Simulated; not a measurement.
**RbScS2: what the settings do to the optical spectrum**

How far do the settings move the optical read-outs of RbScS2?

Method: DFT, PBE, plane-wave PAW, default files, scalar-relativistic, independent-particle optical response without local fields.

### 1. The structure

It takes space group R-3m (No. 166, trigonal). The conventional cell has a = 3.830 Å, b = 3.830 Å, c = 22.656 Å, α = 90.00°, β = 90.00°, γ = 120.00°. Nearest to Rb lie 6 S at 3.25 Å. Nearest to Sc lie 6 S at 2.61 Å. Nearest to S lie 3 Sc at 2.61 Å and 3 Rb at 3.25 Å. Farther neighbours and most contacts between anions are not listed.

### 2. Spectrum

With the density converged, the vertical transitions are summed over the zone.

input.yaml reads:

```yaml
crystal:
  lattice:
    - [1.91495, 1.105596898, 7.552]
    - [-1.91495, 1.105596898, 7.552]
    - [0.0, -2.211193796, 7.552]
  atoms:
    - { symbol: Rb, position: [0.0, 0.0, 0.0] }
    - { symbol: Sc, position: [0.5, 0.5, 0.5] }
    - { symbol: S, position: [0.77189, 0.77189, 0.77189] }
    - { symbol: S, position: [0.22811, 0.22811, 0.22811] }
kpoints:
  mp_grid: { grid: [7, 7, 7] }
scf:
  occupations: { method: fixed }
hamiltonian:
  xc: pbe
  pseudopotentials: { kind: paw }
output:
  optics:
    e_range: [0, 22]
    de: 0.05
    sigma: 0.15
    nscf_kmesh: { grid: [10, 10, 10] }
    bands: { spectra_wanted_up_to: 22 }
```

On the command line:

```bash
$ dft run input.yaml --threads 4 --pin off --max-ram 8192MiB --backend cpu --events-out ev --progress --plain --runs-dir out
```

Numbers of over 12 decimals in the logs are rounded to 6 here.

The log of the run:

```text
[...]
Crystal: 4 atoms, lattice volume = 95.933 Å³
Basis set: ecut = 420 eV, 1885 PW (Γ), FFT grids on a1−a3, a2−a3, a3
Bands: 20, of which v1, the nominal top of the filled ones, is band 16 counted from 1 (15 counted from 0)
[...]
Space group: R-3m (ITA 166), of the structure as read, at distance tolerance 4.6e-5 Å
k-points: 44 of 343
[...]
preconditioner: auto → Resta (q_TF=auto, 2.272 Å⁻¹)  ε∞=4.8  [insulator: Δε(μ)=1.758 eV  Ē_g=9.099 eV  n_scr=22 (ndim 8)  ℏωp=17.8 eV  f_vac=0.015  ε∞_Penn≈4.8]
[...]
SCF 1 converged in 8 iterations: F = -7214.183773 eV  dr2 = 5.32e-12
[...]
SCF converged after 8 iterations
Free energy (F): -7214.183773 eV
[...]
Fermi energy:    6.461890 eV
[...]
(head of the table of spectra)
# eps_inf(xx yy zz) = 6.670199 6.670199 5.785593
# eps_inf_bands = all
# eps_inf_summed_bands(xx yy zz) = 6.658549 6.658549 5.773829
# eps_inf_completed(xx yy zz) = 6.670199 6.670199 5.785593
# k_sum = mesh_cells
# eps2_relative_error = 0.0015
# eps_inf_relative_error = 0.0037
# f_sum_n_eff(xx yy zz) = 25.783558 25.783558 25.751521 of n_electrons = 32.000000
# f_sum_n_eff_momentum_only(xx yy zz) = 28.033601 28.033601 28.000032
# n_bands = 66
# n_bands_set_by = photon_energy
# valid_up_to_ev = 29.324611
# evaluated_top_ev = 81.250000
# all_electron_strengths = true
# band_completion = completed
# lanczos_steps = 6
# wanted_up_to_ev = 22.000000
# change_inside_cells = 0.0001 (estimated)
```

The job ended after 32 s (4 threads of Intel Xeon Platinum 8488C (Sapphire Rapids), shared host; peak memory 2 GiB).

Read-outs, printed or worked out from the files:

```
electronic dielectric constant ε∞, mean over x, y and z (by symmetry where fewer were run)                                                          : 6.375
absorption onset, first axis (α over 10⁴ cm⁻¹, or the direct gap if that lies higher)                                                               : 2.483 eV
main peak of Im epsilon, first axis                                                                                                                 : 2.935 eV
photocurrent from vertical transitions in a film 500 nm thick on a perfect mirror (two passes), AM1.5G, no front reflection, all carriers collected : 6.413 mA/cm²
least direct gap on the mesh                                                                                                                        : 2.483 eV
bands summed                                                                                                                                        : 66
spectra valid up to                                                                                                                                 : 29.32 eV
program's estimate of the k-sum error in Im epsilon                                                                                                 : 0.15 %
electrons in the f-sum                                                                                                                              : 25.78
```

The Im ε has structure finer than the step of the table below, so its rows give means over 0.5 eV, whole bins alone (the curve runs from 0 to 22 eV). Peaks (eV: height): E ∥ x or y 2.95: 11.1, 4.65: 8.44, 7.50: 5.18; E ∥ z 4.75: 9.06, 7.60: 7.20, 18.50: 2.04.

Table of Im ε by photon energy; means over each step:

```tsv
photon energy (eV)	E ∥ x or y	E ∥ z
1.5	0	0
2.0	0.00173	1.8e-4
2.5	2.83	0.925
3.0	10.0	4.07
3.5	4.61	3.66
4.0	4.43	3.60
4.5	7.71	6.17
5.0	7.07	7.15
5.5	6.69	5.75
6.0	5.78	4.55
6.5	2.86	4.43
7.0	2.44	4.87
7.5	4.73	6.82
8.0	3.00	5.94
8.5	2.92	3.77
9.0	3.17	3.14
9.5	3.00	2.83
10.0	2.67	2.66
10.5	2.22	2.37
11.0	2.26	2.39
11.5	2.12	2.12
12.0	2.05	1.92
12.5	1.92	1.69
13.0	1.75	1.35
13.5	1.24	1.17
14.0	1.43	0.903
14.5	1.69	1.11
15.0	1.81	0.956
15.5	1.43	0.772
16.0	1.34	0.690
16.5	1.37	0.920
17.0	1.16	1.17
17.5	1.26	1.33
18.0	1.17	1.36
18.5	1.12	1.91
19.0	0.757	1.37
19.5	0.503	0.696
20.0	0.496	0.633
20.5	0.486	0.665
21.0	0.483	0.621
21.5	0.599	0.466
```

### 3. Sum at the mesh points, 10×10×10

Without k·p interpolation the sum runs over the mesh points alone, as most programs do it; it is cheaper and noisier.

Edit input.yaml of step 2 so:

```diff
@@ -23,2 +23,3 @@
     nscf_kmesh: { grid: [10, 10, 10] }
+    kdotp_interpolation: "off"
     bands: { spectra_wanted_up_to: 22 }
```

The log of the run:

```text
[...]
Crystal: 4 atoms, lattice volume = 95.933 Å³
Basis set: ecut = 420 eV, 1885 PW (Γ), FFT grids on a1−a3, a2−a3, a3
Bands: 20, of which v1, the nominal top of the filled ones, is band 16 counted from 1 (15 counted from 0)
[...]
k-points: 44 of 343
[...]
SCF 1 converged in 8 iterations: F = -7214.183773 eV  dr2 = 5.32e-12
[...]
SCF converged after 8 iterations
Free energy (F): -7214.183773 eV
[...]
Fermi energy:    6.461890 eV
[...]
(head of the table of spectra)
# eps_inf(xx yy zz) = 6.681380 6.681380 5.785711
# eps_inf_bands = all
# eps_inf_summed_bands(xx yy zz) = 6.669731 6.669731 5.773946
# eps_inf_completed(xx yy zz) = 6.681380 6.681380 5.785711
# k_sum = mesh_points (output.optics.kdotp_interpolation: off)
# eps_inf_relative_error = 0.0052
# f_sum_n_eff(xx yy zz) = 25.785734 25.785734 25.752305 of n_electrons = 32.000000
# f_sum_n_eff_momentum_only(xx yy zz) = 28.036692 28.036692 28.000419
# n_bands = 66
# n_bands_set_by = photon_energy
# valid_up_to_ev = 29.349302
# evaluated_top_ev = 80.750000
# all_electron_strengths = true
# band_completion = completed
# lanczos_steps = 6
# wanted_up_to_ev = 22.000000
```

Elapsed: 12 s, on 4 threads; peak memory 0.97 GiB.

Read-outs, printed or worked out from the files:

* electronic dielectric constant ε∞, mean over x, y and z (by symmetry where fewer were run): 6.383
* spectra valid up to: 29.35 eV
* electrons in the f-sum: 25.79

The sum runs over mesh points 0.19 Å⁻¹ apart with no interpolation, so peaks are partly noise of the mesh and static values carry its error.

The Im ε, E ∥ x or y has structure finer than the step of the table below, so its rows give means over 0.5 eV, whole bins alone (the curve runs from 0 to 22 eV). Peaks (eV: height): base run 2.95: 11.1, 4.65: 8.44, 7.50: 5.18; sum at the mesh points, 10×10×10 2.85: 10.0, 4.75: 8.64, 7.55: 4.59.

The runs together, line E ∥ x or y. Table of Im ε, E ∥ x or y by photon energy; means over each step:

```tsv
photon energy (eV)	base run	sum at the mesh points, 10×10×10
1.5	0	0
2.0	0.00173	0.00503
2.5	2.83	3.26
3.0	10.0	9.25
3.5	4.61	5.24
4.0	4.43	4.07
4.5	7.71	7.78
5.0	7.07	7.13
5.5	6.69	6.59
6.0	5.78	5.87
6.5	2.86	2.81
7.0	2.44	2.59
7.5	4.73	4.50
8.0	3.00	3.13
8.5	2.92	2.92
9.0	3.17	3.15
9.5	3.00	3.05
10.0	2.67	2.60
10.5	2.22	2.23
11.0	2.26	2.32
11.5	2.12	2.08
12.0	2.05	2.00
12.5	1.92	1.98
13.0	1.75	1.73
13.5	1.24	1.25
14.0	1.43	1.44
14.5	1.69	1.69
15.0	1.81	1.81
15.5	1.43	1.41
16.0	1.34	1.37
16.5	1.37	1.36
17.0	1.16	1.16
17.5	1.26	1.24
18.0	1.17	1.25
18.5	1.12	1.04
19.0	0.757	0.823
19.5	0.503	0.458
20.0	0.496	0.504
20.5	0.486	0.521
21.0	0.483	0.437
21.5	0.599	0.626
```

ε∞ stays at 6.38 and the least direct gap stays at 2.48 eV, in 38 % of the base run's time.

### 4. Norm-conserving files

Against step 2, at the same geometry, the potentials and the cutoff change.

Another family of potentials for the same physics.

This step: DFT, PBE, plane waves, norm-conserving files, scalar-relativistic, independent-particle optical response without local fields.

Edit input.yaml of step 3 so:

```diff
@@ -16,3 +16,3 @@
   xc: pbe
-  pseudopotentials: { kind: paw }
+  pseudopotentials: { kind: nc }
 output:
@@ -23,3 +23,2 @@
     nscf_kmesh: { grid: [10, 10, 10] }
-    kdotp_interpolation: "off"
     bands: { spectra_wanted_up_to: 22 }
```

The cutoff isn't typed and follows the default for these files.

The log of the run:

```text
[...]
Crystal: 4 atoms, lattice volume = 95.933 Å³
Basis set: ecut = 1061.244064 eV, 7529 PW (Γ), FFT grids on a1−a3, a2−a3, a3
Bands: 20, of which v1, the nominal top of the filled ones, is band 16 counted from 1 (15 counted from 0)
[...]
k-points: 44 of 343
[...]
SCF 1 converged in 9 iterations: F = -2657.256818 eV  dr2 = 2.21e-9
[...]
SCF converged after 9 iterations
Free energy (F): -2657.256818 eV
[...]
Fermi energy:    6.503330 eV
[...]
(head of the table of spectra)
# eps_inf(xx yy zz) = 6.670169 6.670169 5.790927
# eps_inf_bands = all
# eps_inf_summed_bands(xx yy zz) = 6.660535 6.660535 5.781175
# eps_inf_completed(xx yy zz) = 6.670169 6.670169 5.790927
# k_sum = mesh_cells
# eps2_relative_error = 0.0016
# eps_inf_relative_error = 0.0038
# f_sum_n_eff(xx yy zz) = 26.189322 26.189322 26.158377 of n_electrons = 32.000000
# f_sum_n_eff_momentum_only(xx yy zz) = 33.934521 33.934521 33.924779
# n_bands = 66
# n_bands_set_by = photon_energy
# valid_up_to_ev = 29.320844
# evaluated_top_ev = 81.250000
# band_completion = completed
# lanczos_steps = 9
# wanted_up_to_ev = 22.000000
# change_inside_cells = 0.0001 (estimated)
```

Wall time 75 s (4 threads); peak memory 3.3 GiB; 4.9 min of CPU time.

Read-outs, printed or worked out from the files:

```
electronic dielectric constant ε∞, mean over x, y and z (by symmetry where fewer were run)                                                          : 6.377
absorption onset, first axis (α over 10⁴ cm⁻¹, or the direct gap if that lies higher)                                                               : 2.490 eV
main peak of Im epsilon, first axis                                                                                                                 : 2.941 eV
photocurrent from vertical transitions in a film 500 nm thick on a perfect mirror (two passes), AM1.5G, no front reflection, all carriers collected : 6.315 mA/cm²
least direct gap on the mesh                                                                                                                        : 2.490 eV
spectra valid up to                                                                                                                                 : 29.32 eV
program's estimate of the k-sum error in Im epsilon                                                                                                 : 0.16 %
electrons in the f-sum                                                                                                                              : 26.19
```

The Im ε, E ∥ x or y has structure finer than the step of the table below, so its rows give means over 0.5 eV, whole bins alone (the curve runs from 0 to 22 eV). Peaks (eV: height): base run 2.95: 11.1, 4.65: 8.44, 7.50: 5.18; norm-conserving files 2.95: 11.1, 4.65: 8.42, 7.55: 5.18.

The runs together, line E ∥ x or y. Im ε, E ∥ x or y against photon energy; means over each step:

```tsv
photon energy (eV)	base run	norm-conserving files
1.5	0	0
2.0	0.00173	0.00138
2.5	2.83	2.71
3.0	10.0	10.0
3.5	4.61	4.65
4.0	4.43	4.39
4.5	7.71	7.64
5.0	7.07	7.10
5.5	6.69	6.70
6.0	5.78	5.82
6.5	2.86	2.90
7.0	2.44	2.43
7.5	4.73	4.73
8.0	3.00	3.01
8.5	2.92	2.92
9.0	3.17	3.17
9.5	3.00	3.01
10.0	2.67	2.69
10.5	2.22	2.23
11.0	2.26	2.28
11.5	2.12	2.14
12.0	2.05	2.07
12.5	1.92	1.94
13.0	1.75	1.77
13.5	1.24	1.26
14.0	1.43	1.45
14.5	1.69	1.71
15.0	1.81	1.83
15.5	1.43	1.45
16.0	1.34	1.36
16.5	1.37	1.39
17.0	1.16	1.19
17.5	1.26	1.29
18.0	1.17	1.20
18.5	1.12	1.14
19.0	0.757	0.773
19.5	0.503	0.513
20.0	0.496	0.506
20.5	0.486	0.497
21.0	0.483	0.494
21.5	0.599	0.610
```

ε∞ stays at 6.38, the least direct gap goes from 2.48 to 2.49 eV, the onset goes from 2.48 to 2.49 eV and the main peak stays at 2.94 eV, at 2.3 times the base run's time.

### 5. All-electron LAPW

The same functional with all electrons and no frozen core.

This step: DFT, PBE, all-electron LAPW, scalar-relativistic, independent-particle optical response without local fields.

Edit input.yaml of step 4 so:

```diff
@@ -16,3 +16,3 @@
   xc: pbe
-  pseudopotentials: { kind: nc }
+  pseudopotentials: { kind: all_electron, lapw: {} }
 output:
```

The log of the run:

```text
[...]
Crystal: 4 atoms, lattice volume = 95.933 Å³
Basis set: ecut = 248.680587 eV, 823 PW (Γ), FFT grids on a1−a3, a2−a3, a3, exchange–correlation at level 2
Bands: 40, of which v1, the nominal top of the filled ones, is band 33 counted from 1 (32 counted from 0)
[...]
k-points: 44 of 343
[...]
SCF 1 converged in 13 iterations: F = -123650.417967 eV  dr2 = 7.47e-12
[...]
SCF converged after 13 iterations
Free energy (F): -123650.417967 eV
[...]
Fermi energy:    7.459979 eV
[...]
(head of the table of spectra)
# eps_inf(xx yy zz) = 6.671266 6.671266 5.775729
# eps_inf_bands = summed_not_served
# eps_inf_summed_bands(xx yy zz) = 6.671266 6.671266 5.775729
# eps_inf_relative_error = 0.0051
# f_sum_n_eff(xx yy zz) = 28.339538 28.339538 28.329149 of n_electrons = 66.000000
# n_bands = 88
# n_bands_set_by = photon_energy
# valid_up_to_ev = 31.308921
# evaluated_top_ev = 326.250000
```

Run time: 50 s. Hardware: 4 threads; peak memory 1.1 GiB; 3.3 min of CPU time.

Numbers from this step:

| Quantity | Value |
| --- | --- |
| electronic dielectric constant ε∞, mean over x, y and z (by symmetry where fewer were run) | 6.373 |
| least direct gap on the mesh | 2.483 eV |
| bands summed | 88 |
| spectra valid up to | 31.31 eV |
| electrons in the f-sum | 28.34 |

The sum runs over mesh points 0.19 Å⁻¹ apart with no interpolation, so peaks are partly noise of the mesh and static values carry its error.

The Im ε, E ∥ x or y has structure finer than the step of the table below, so its rows give means over 0.5 eV, whole bins alone (the curve runs from 0 to 22 eV). Peaks (eV: height): base run 2.95: 11.1, 4.65: 8.44, 7.50: 5.18; all-electron LAPW 2.85: 10.1, 4.75: 8.64, 7.55: 4.59.

The runs together, line E ∥ x or y. Im ε, E ∥ x or y against photon energy; means over each step:

```tsv
photon energy (eV)	base run	all-electron LAPW
1.5	0	0
2.0	0.00173	0.00496
2.5	2.83	3.26
3.0	10.0	9.25
3.5	4.61	5.24
4.0	4.43	4.06
4.5	7.71	7.77
5.0	7.07	7.13
5.5	6.69	6.59
6.0	5.78	5.87
6.5	2.86	2.80
7.0	2.44	2.59
7.5	4.73	4.50
8.0	3.00	3.13
8.5	2.92	2.92
9.0	3.17	3.15
9.5	3.00	3.05
10.0	2.67	2.60
10.5	2.22	2.23
11.0	2.26	2.32
11.5	2.12	2.08
12.0	2.05	2.00
12.5	1.92	1.98
13.0	1.75	1.73
13.5	1.24	1.25
14.0	1.43	1.44
14.5	1.69	1.69
15.0	1.81	1.81
15.5	1.43	1.41
16.0	1.34	1.37
16.5	1.37	1.36
17.0	1.16	1.16
17.5	1.26	1.24
18.0	1.17	1.25
18.5	1.12	1.04
19.0	0.757	0.824
19.5	0.503	0.459
20.0	0.496	0.504
20.5	0.486	0.521
21.0	0.483	0.437
21.5	0.599	0.626
```

ε∞ hardly moves (6.375 to 6.373) and the least direct gap stays at 2.48 eV, at 1.6 times the base run's time. This run lacks the estimate for the higher bands; the summed bands alone gave 6.36 in the other. Part of this change is the error of a sum at mesh points without interpolation, not the method.

### 6. Cost and result

Times are for 4 threads of Intel Xeon Platinum 8488C (Sapphire Rapids), shared host. The series side by side:

```tsv
no.	run	electronic dielectric constant ε∞, mean over x, y and z (by symmetry where fewer were run)	least direct gap on the mesh (eV)	time	memory (GiB)
1	spectrum	6.375	2.483	32 s	2.0
2	sum at the mesh points, 10×10×10 (k not converged)	6.383	2.483	12 s	0.97
3	norm-conserving files	6.377	2.490	75 s	3.3
4	all-electron LAPW (k not converged)	6.373	2.483	50 s	1.1
```

### 7. Results

```yaml
electronic_dielectric_constant_eps_infinity_mean_over_x_y_and_z_by_symmetry_where_fewer_were_run_independent_particles: 6.38
absorption_onset_first_axis_alpha_over_1e4_cm_minus1_or_the_direct_gap_if_that_lies_higher: 2.48 eV
main_peak_of_im_epsilon_first_axis: 2.94 eV
photocurrent_from_vertical_transitions_in_a_film_500_nm_thick_on_a_perfect_mirror_two_passes_am1p5g_no_front_reflection_all_carriers_collected: 6.41 mA/cm²
```

What this shows: ε∞ changes by under 1 % in “all-electron LAPW”, “sum at the mesh points, 10×10×10” and “norm-conserving files”. Lines 0.15 eV wide carry a tail of absorption under the direct gap, past the threshold already at 2.36 eV. Excitons and phonon-assisted transitions are missing, and so are local fields; PBE gaps are as a rule too small, which pulls the onset down and ε∞ up. In the base run ε includes the program's bounded estimate of what the bands above those summed add.

[Logs are printed without paths, hosts, clocks, repeated set-up lines and the standing remarks that a program may print on its own settings, such as how far it seeks lower states.]

[Hosts, paths, dates, database ids (printed as entryN), source tags and the programs' standing remarks are cut or masked in the printed files.]
